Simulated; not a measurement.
# EuCuP: parallel and opposed starts

Aim: find out whether EuCuP carries moments, and which collinear order costs least.

Method: PBEsol with U = 6 eV on Eu f; plane-wave spin-polarised DFT, collinear, default PAW files, self-consistent single point.

Most raw output is cut from this account.

## (1) Starting point

The structure is hexagonal, space group P6_3/mmc (No. 194). Conventional cell: a = 4.039 Å, b = 4.039 Å, c = 8.289 Å, α = 90.00°, β = 90.00°, γ = 120.00°. Eu has 6 Cu at 3.12 Å and 6 P at 3.12 Å nearest. Nearest to Cu lie 3 P at 2.33 Å and 6 Eu at 3.12 Å. Nearest to P lie 3 Cu at 2.33 Å and 6 Eu at 3.12 Å. Farther neighbours are not listed.

## (2) Order 1, typed as ferro ++

The first start has every moment pointing the same way.

input.yaml reads:

```yaml
crystal:
  lattice:
    - [4.0393754261, 0.0, 0.0]
    - [-2.0196877131, 3.4982017344, 0.0]
    - [0.0, 0.0, 8.28939214]
  atoms:
    - { symbol: Eu, position: [0.0, 0.0, 0.0], spin: 7.0 }
    - { symbol: Eu, position: [0.0, 0.0, 0.5], spin: 7.0 }
    - { symbol: Cu, position: [0.66666667, 0.33333333, 0.25] }
    - { symbol: Cu, position: [0.33333333, 0.66666667, 0.75] }
    - { symbol: P, position: [0.66666667, 0.33333333, 0.75] }
    - { symbol: P, position: [0.33333333, 0.66666667, 0.25] }
magnetization:
  spin_polarized: true
kpoints:
  mp_grid: { grid: [10, 10, 4] }
hamiltonian:
  xc: pbesol
  hubbard:
    sites: [{ species: Eu, l: f, u_eff: 6.0 }]
    projectors: ortho-atomic
scf:
  occupations: { method: fermi_dirac, width: 0.05 }
  lower_state_search: "off"
checkpoint:
  write: ground.run
  compress: false
  write_wavefunctions: false
  write_every: 100000
output:
  write_density: true
  write_potential: true
  elf: true
  volumetric_format: npy
```

Command:

```sh
$ dft run input.yaml --threads 4 --pin off --max-ram 8192MiB --backend cpu --events-out ev --progress --plain --runs-dir out
```

Run time: 12 s. Hardware: 4 threads of Intel Xeon Platinum 8488C (Sapphire Rapids), shared host; peak memory 0.88 GiB; 41 s of CPU time.

Site moment by atom:

```
atom  site moment (μB)
 Eu1              6.89
 Eu2              6.89
 Cu3             -0.02
 Cu4             -0.02
  P5             -0.05
  P6             -0.05
```

The run ends ferromagnetic, with moments up to 6.89 μB.

Spin density in the ac plane at fractional y = 0.333, with atoms of Cu and P within 0.2 Å of it.

Values in units of 1e-2 e/Å³, 24 rows by 14 columns, each cell a mean:
```
 2.2  3.3  4.2  3.8  2.5  1.6  1.0  0.7  0.5  0.5  0.5  0.6  0.9  1.3
 1.5  2.2  2.7  2.4  1.7  1.1  0.6  0.3  0.1  0.0  0.1  0.2  0.6  0.9
 1.0  1.3  1.5  1.4  1.0  0.7  0.2 -0.2 -0.6 -0.8 -0.7 -0.3  0.1  0.5
 0.5  0.7  0.8  0.8  0.5  0.3 -0.3 -0.8 -1.5 -1.8 -1.6 -1.1 -0.4  0.1
 0.1  0.3  0.3  0.3  0.2 -0.1 -0.7 -1.2 -1.5 -1.4 -1.4 -1.4 -0.8 -0.3
-0.1  0.1  0.1  0.1  0.0 -0.3 -0.8 -1.1 -0.7 -0.2 -0.5 -1.1 -1.0 -0.5
 0.0  0.2  0.2  0.2  0.1 -0.2 -0.8 -1.2 -1.1 -0.8 -1.0 -1.2 -0.9 -0.4
 0.3  0.5  0.6  0.5  0.3  0.1 -0.5 -1.1 -1.7 -1.9 -1.8 -1.4 -0.6 -0.1
 0.7  1.0  1.2  1.1  0.8  0.5  0.0 -0.4 -1.0 -1.2 -1.1 -0.7 -0.1  0.3
 1.3  1.8  2.1  1.9  1.4  0.9  0.5  0.2 -0.1 -0.3 -0.2  0.0  0.4  0.7
 1.9  2.9  3.6  3.2  2.1  1.4  0.8  0.6  0.4  0.3  0.3  0.5  0.8  1.1
 2.4  3.7  4.7  4.3  2.7  1.7  1.1  0.8  0.7  0.6  0.7  0.8  1.0  1.4
 2.2  3.1  3.9  3.6  2.4  1.6  1.2  1.0  0.9  0.9  0.9  0.9  1.1  1.4
 1.5  1.9  2.2  2.0  1.6  1.3  1.1  1.0  0.9  0.9  0.9  1.0  1.0  1.2
 0.9  1.0  1.0  1.0  0.9  0.8  0.8  0.8  0.8  0.7  0.8  0.8  0.8  0.8
 0.4  0.4  0.4  0.4  0.4  0.4  0.5  0.4  0.2  0.1  0.2  0.4  0.5  0.4
 0.1  0.1  0.1  0.1  0.1  0.1  0.1 -0.2 -1.4 -2.9 -1.9 -0.5  0.1  0.1
-0.1 -0.1  0.0  0.0 -0.1 -0.1 -0.1 -0.5 -4.4 -9.9 -6.0 -1.4 -0.1 -0.1
 0.0  0.0  0.0  0.0  0.0  0.0  0.0 -0.3 -2.8 -6.0 -3.8 -0.9 -0.1  0.0
 0.2  0.2  0.3  0.2  0.2  0.2  0.3  0.2 -0.3 -0.7 -0.4  0.0  0.3  0.3
 0.7  0.7  0.7  0.7  0.7  0.7  0.7  0.7  0.6  0.6  0.6  0.7  0.7  0.7
 1.2  1.4  1.6  1.5  1.3  1.1  1.0  0.9  0.9  0.9  0.9  0.9  1.0  1.0
 1.9  2.6  3.2  2.9  2.0  1.5  1.2  1.0  0.9  0.9  0.9  1.0  1.1  1.3
 2.4  3.7  4.6  4.2  2.7  1.7  1.2  0.9  0.8  0.8  0.8  0.9  1.1  1.5
```
Columns run along a (4.0 Å), rows up along c (8.3 Å). Atoms in or near the plane, at fractional coordinates: Cu at (0.67, 0.25), P at (0.67, 0.75).

Valence density in the ac plane at fractional y = 0.333, with atoms of Cu and P within 0.2 Å of it. It is the smooth field of the valence electrons, not physical close to the nuclei.

Ten steps, logarithmic in the rise over the least value, from '_' (0 e/Å³) to '@' (53 e/Å³), each cell a mean:
```
____________________________
____________________________
____________________________
______________..........____
____________..............__
____________....______......
____________......__........
____________..............__
________________......______
____________________________
____________________________
____________________________
____________________________
____________________________
____________________________
______________..::::::..____
____________..::**##**==..__
____________..==%%@@%%++::__
____________..--##%%%%++..__
______________..--====::..__
__________________....______
____________________________
____________________________
____________________________
```
Columns run along a (4.0 Å), rows up along c (8.3 Å). Atoms in or near the plane, at fractional coordinates: Cu at (0.67, 0.25), P at (0.67, 0.75).

ELF in the ac plane at fractional y = 0.333, with atoms of Cu and P within 0.2 Å of it. It is the smooth field of the valence electrons, not physical close to the nuclei.

Ten even steps from '0' (0.01) to '9' (0.86), each cell a mean:
```
12321001333200
01110124677521
11111258999863
32223589999986
43224698423797
53224797000498
43224798201698
42223689877997
21112378999975
11111136888742
11221012454310
12331000121100
12221000111100
01110011222110
11111222222222
44444322222223
56666422454223
67776422798322
56776422586323
55555422232223
22222222222222
11111112222211
11211001111100
12331000111000
```
Columns run along a (4.0 Å), rows up along c (8.3 Å). Atoms in or near the plane, at fractional coordinates: Cu at (0.67, 0.25), P at (0.67, 0.75).

## (3) Run 2 (antiferro q=(0,1/2,0) +−+−)

Wavevectors q are in fractions of the reciprocal vectors of the first cell as typed.

Now an order with opposed moments, at the same cutoff and smearing.

The cell is doubled to 12 atoms to hold this order.

input.yaml, the sections that differ from step 2:

```yaml
crystal:
  lattice:
    - [4.0393754261, 0.0, 0.0]
    - [-4.0393754262, 6.9964034688, 0.0]
    - [0.0, 0.0, 8.28939214]
  atoms:
    - { symbol: Eu, position: [0.0, 0.0, 0.0], spin: 7.0 }
    - { symbol: Eu, position: [0.0, 0.5, 0.0], spin: -7.0 }
    - { symbol: Eu, position: [0.0, 0.0, 0.5], spin: 7.0 }
    - { symbol: Eu, position: [0.0, 0.5, 0.5], spin: -7.0 }
    - { symbol: Cu, position: [0.66666667, 0.166666665, 0.25] }
    - { symbol: Cu, position: [0.66666667, 0.666666665, 0.25] }
    - { symbol: Cu, position: [0.33333333, 0.333333335, 0.75] }
    - { symbol: Cu, position: [0.33333333, 0.833333335, 0.75] }
    - { symbol: P, position: [0.66666667, 0.166666665, 0.75] }
    - { symbol: P, position: [0.66666667, 0.666666665, 0.75] }
    - { symbol: P, position: [0.33333333, 0.333333335, 0.25] }
    - { symbol: P, position: [0.33333333, 0.833333335, 0.25] }
kpoints:
  mp_grid: { grid: [10, 5, 4] }
# magnetization, hamiltonian, scf, checkpoint: as in step 2
# output: removed
```

Wall time 31 s (4 threads); peak memory 2.6 GiB.

Site moment by atom:

```csv
atom,site moment (μB)
Eu1,6.88
Eu2,-6.88
Eu3,6.88
Eu4,-6.88
Cu5,0.00
Cu6,0.00
Cu7,0.00
Cu8,0.00
P9,-0.01
P10,0.01
P11,0.01
P12,-0.01
```

The run ends antiferromagnetic, with moments up to 6.88 μB, 3.61 meV an atom above the first run in free energy.

## (4) Order 3, typed as antiferro q=(0,0,1/2) +−+−

A self-consistent run from these starting moments shows which magnetic state they lead to.

The cell is doubled to 12 atoms to hold this order.

This run holds the same structure in another cell (b 8.079 → 4.039 Å, c 8.289 → 16.579 Å).

input.yaml, the sections that differ from step 3:

```yaml
crystal:
  lattice:
    - [4.0393754261, 0.0, 0.0]
    - [-2.0196877131, 3.4982017344, 0.0]
    - [0.0, 0.0, 16.57878428]
  atoms:
    - { symbol: Eu, position: [0.0, 0.0, 0.0], spin: 7.0 }
    - { symbol: Eu, position: [0.0, 0.0, 0.5], spin: -7.0 }
    - { symbol: Eu, position: [0.0, 0.0, 0.25], spin: 7.0 }
    - { symbol: Eu, position: [0.0, 0.0, 0.75], spin: -7.0 }
    - { symbol: Cu, position: [0.66666667, 0.33333333, 0.125] }
    - { symbol: Cu, position: [0.66666667, 0.33333333, 0.625] }
    - { symbol: Cu, position: [0.33333333, 0.66666667, 0.375] }
    - { symbol: Cu, position: [0.33333333, 0.66666667, 0.875] }
    - { symbol: P, position: [0.66666667, 0.33333333, 0.375] }
    - { symbol: P, position: [0.66666667, 0.33333333, 0.875] }
    - { symbol: P, position: [0.33333333, 0.66666667, 0.125] }
    - { symbol: P, position: [0.33333333, 0.66666667, 0.625] }
kpoints:
  mp_grid: { grid: [10, 10, 2] }
# magnetization, hamiltonian, scf, checkpoint: as in step 3
```

The job ended after 28 s (4 threads; peak memory 1.7 GiB).

Site moment by atom:

```csv
atom,site moment (μB)
Eu1,6.89
Eu2,-6.89
Eu3,6.89
Eu4,-6.89
Cu5,-0.02
Cu6,0.02
Cu7,0.00
Cu8,0.00
P9,0.00
P10,0.00
P11,-0.05
P12,0.05
```

The run ends antiferromagnetic, with moments up to 6.89 μB, 1.37 meV an atom above the first run in free energy.

## (5) Order 4, typed as antiferro +−

The density is converged from the given moments; the state reached depends on that start.

input.yaml, the sections that differ from step 4:

```yaml
crystal:
  lattice:
    - [4.0393754261, 0.0, 0.0]
    - [-2.0196877131, 3.4982017344, 0.0]
    - [0.0, 0.0, 8.28939214]
  atoms:
    - { symbol: Eu, position: [0.0, 0.0, 0.0], spin: 7.0 }
    - { symbol: Eu, position: [0.0, 0.0, 0.5], spin: -7.0 }
    - { symbol: Cu, position: [0.66666667, 0.33333333, 0.25] }
    - { symbol: Cu, position: [0.33333333, 0.66666667, 0.75] }
    - { symbol: P, position: [0.66666667, 0.33333333, 0.75] }
    - { symbol: P, position: [0.33333333, 0.66666667, 0.25] }
kpoints:
  mp_grid: { grid: [10, 10, 4] }
# magnetization, hamiltonian, scf, checkpoint: as in step 4
```

Wall time 12 s (4 threads); peak memory 0.96 GiB.

The run ends antiferromagnetic, with moments up to 6.89 μB, 2.62 meV an atom above the first run in free energy.

## (6) Start 5: antiferro q=(0,1/2,1/2) +−+−

The cell is doubled to 12 atoms to hold this order.

input.yaml, the sections that differ from step 5:

```yaml
crystal:
  lattice:
    - [4.0393754261, 0.0, 0.0]
    - [-4.0393754262, 6.9964034688, 0.0]
    - [-2.0196877131, 3.4982017344, 8.28939214]
  atoms:
    - { symbol: Eu, position: [0.0, 0.0, 0.0], spin: 7.0 }
    - { symbol: Eu, position: [0.0, 0.5, 0.0], spin: -7.0 }
    - { symbol: Eu, position: [0.0, 0.75, 0.5], spin: 7.0 }
    - { symbol: Eu, position: [0.0, 0.25, 0.5], spin: -7.0 }
    - { symbol: Cu, position: [0.66666667, 0.041666665, 0.25] }
    - { symbol: Cu, position: [0.66666667, 0.541666665, 0.25] }
    - { symbol: Cu, position: [0.33333333, 0.958333335, 0.75] }
    - { symbol: Cu, position: [0.33333333, 0.458333335, 0.75] }
    - { symbol: P, position: [0.66666667, 0.791666665, 0.75] }
    - { symbol: P, position: [0.66666667, 0.291666665, 0.75] }
    - { symbol: P, position: [0.33333333, 0.208333335, 0.25] }
    - { symbol: P, position: [0.33333333, 0.708333335, 0.25] }
kpoints:
  mp_grid: { grid: [9, 9, 9] }
# magnetization, hamiltonian, scf, checkpoint: as in step 5
```

It took 2.1 min on 4 threads; peak memory 4.7 GiB.

The run ends antiferromagnetic, with moments up to 6.88 μB, 3.66 meV an atom above the first run in free energy.

## (7) Run 6 (antiferro q=(0,1/2,0) +−−+)

The cell is doubled to 12 atoms to hold this order.

input.yaml, the sections that differ from step 6:

```yaml
crystal:
  lattice:
    - [4.0393754261, 0.0, 0.0]
    - [-4.0393754262, 6.9964034688, 0.0]
    - [0.0, 0.0, 8.28939214]
  atoms:
    - { symbol: Eu, position: [0.0, 0.0, 0.0], spin: 7.0 }
    - { symbol: Eu, position: [0.0, 0.5, 0.0], spin: -7.0 }
    - { symbol: Eu, position: [0.0, 0.0, 0.5], spin: -7.0 }
    - { symbol: Eu, position: [0.0, 0.5, 0.5], spin: 7.0 }
    - { symbol: Cu, position: [0.66666667, 0.166666665, 0.25] }
    - { symbol: Cu, position: [0.66666667, 0.666666665, 0.25] }
    - { symbol: Cu, position: [0.33333333, 0.333333335, 0.75] }
    - { symbol: Cu, position: [0.33333333, 0.833333335, 0.75] }
    - { symbol: P, position: [0.66666667, 0.166666665, 0.75] }
    - { symbol: P, position: [0.66666667, 0.666666665, 0.75] }
    - { symbol: P, position: [0.33333333, 0.333333335, 0.25] }
    - { symbol: P, position: [0.33333333, 0.833333335, 0.25] }
kpoints:
  mp_grid: { grid: [10, 5, 4] }
# magnetization, hamiltonian, scf, checkpoint: as in step 6
```

Wall time 27 s (4 threads); peak memory 2.6 GiB; 1.7 min of CPU time.

The run ends antiferromagnetic, with moments up to 6.88 μB, 3.73 meV an atom above the first run in free energy.

## (8) The states side by side

Lowest of the starts tried; no proof of the ground state. Ranking, by row:

```
                 typed order        final state  order kept  energy over the lowest (meV an atom)  energy (meV a magnetic atom)  largest moment (μB)  net moment (μB a cell)  atoms
                    ferro ++      ferromagnetic         yes                                     0                             0                 6.89                   14.06      6
  antiferro q=(0,0,1/2) +-+-  antiferromagnetic         yes                                 1.374                         4.123                 6.89                       0     12
                antiferro +-  antiferromagnetic         yes                                  2.62                         7.859                 6.89                       0      6
  antiferro q=(0,1/2,0) +-+-  antiferromagnetic         yes                                 3.612                         10.84                6.883                       0     12
antiferro q=(0,1/2,1/2) +-+-  antiferromagnetic         yes                                 3.662                         10.99                6.881                       0     12
  antiferro q=(0,1/2,0) +--+  antiferromagnetic         yes                                 3.728                         11.19                6.881                       0     12
```

## (9) Check by the couplings

Couplings from a run on the lowest state (constrained moments), the nearest shells, then any above a tenth of the largest J:

```csv
pair,distance (Å),mean J (meV),range within the shell (meV)
Eu–Eu,4.04,0.814,0
Eu–Eu,4.14,0.495,0
Eu–Eu,5.79,0.115,0
Eu–Eu,7.00,0.0235,0
Eu–Eu,8.08,0.0797,0
Eu–Eu,8.13,0.0879,0
Eu–Eu,8.29,0.0297,0
Eu–Eu,9.08,0.0152,0
```

With E = −Σ J e·e over ordered pairs, summed pair by pair out to 11.46 Å, the orders cost (meV a magnetic atom):

| typed order | self-consistent | from the couplings |
| --- | --- | --- |
| ferro ++ | 0.0 | 0.0 |
| antiferro q=(0,0,1/2) +-+- | 4.1 | 4.0 |
| antiferro +- | 7.9 | 7.3 |
| antiferro q=(0,1/2,0) +-+- | 10.8 | 10.3 |
| antiferro q=(0,1/2,1/2) +-+- | 11.0 | 10.7 |
| antiferro q=(0,1/2,0) +--+ | 11.2 | 11.0 |

## (10) Results

```yaml
lowest_state_found: ferromagnetic (typed ferro ++)
largest_site_moment_in_that_state: 6.89 μB
net_moment_a_cell_in_that_state: 14.1 μB
next_state: antiferromagnetic, 4.12 meV a magnetic atom higher
```

What this shows: Of the runs that finished, the ferromagnetic state from the start «ferro ++» lies lowest, with moments up to 6.89 μB, 4.1 meV a magnetic atom below the next, an antiferromagnetic state. The moments on Eu change by no more than 1 % between the orders, so they keep their size. The couplings rank the orders as the self-consistent runs do; the largest miss is 0.525 meV, on an order at 7.86 meV.

**Limits.** The k meshes of the cells are not all equivalent, which blurs small differences. Only free energies at a smearing of 0.05 eV are compared; with states at the Fermi level the differences shift at zero width. Only 6 distinct collinear end states were compared; further patterns, canted and longer-period orders are not in the ranking. The cell is a computed entry of a database, at its computed volume; whether it is the phase that this substance takes at low temperature was not checked, so the results belong to this structure alone. The program's own search for lower states was off in the run that this rests on. The 4f shell is half filled, so it carries no orbital moment to first order.

[Logs and program files are shortened in this print: banners, set-up blocks, solver, clock and traceback lines can be left out without a mark of their own.]

[Logs are printed without paths, hosts, clocks, repeated set-up lines and the standing remarks that a program may print on its own settings, such as how far it seeks lower states.]

[Hosts, paths, dates, database ids (printed as entryN), source tags and the programs' standing remarks are cut or masked in the printed files.]

[Where a cell is said to come from a database of computed structures, the database is the Materials Project.]
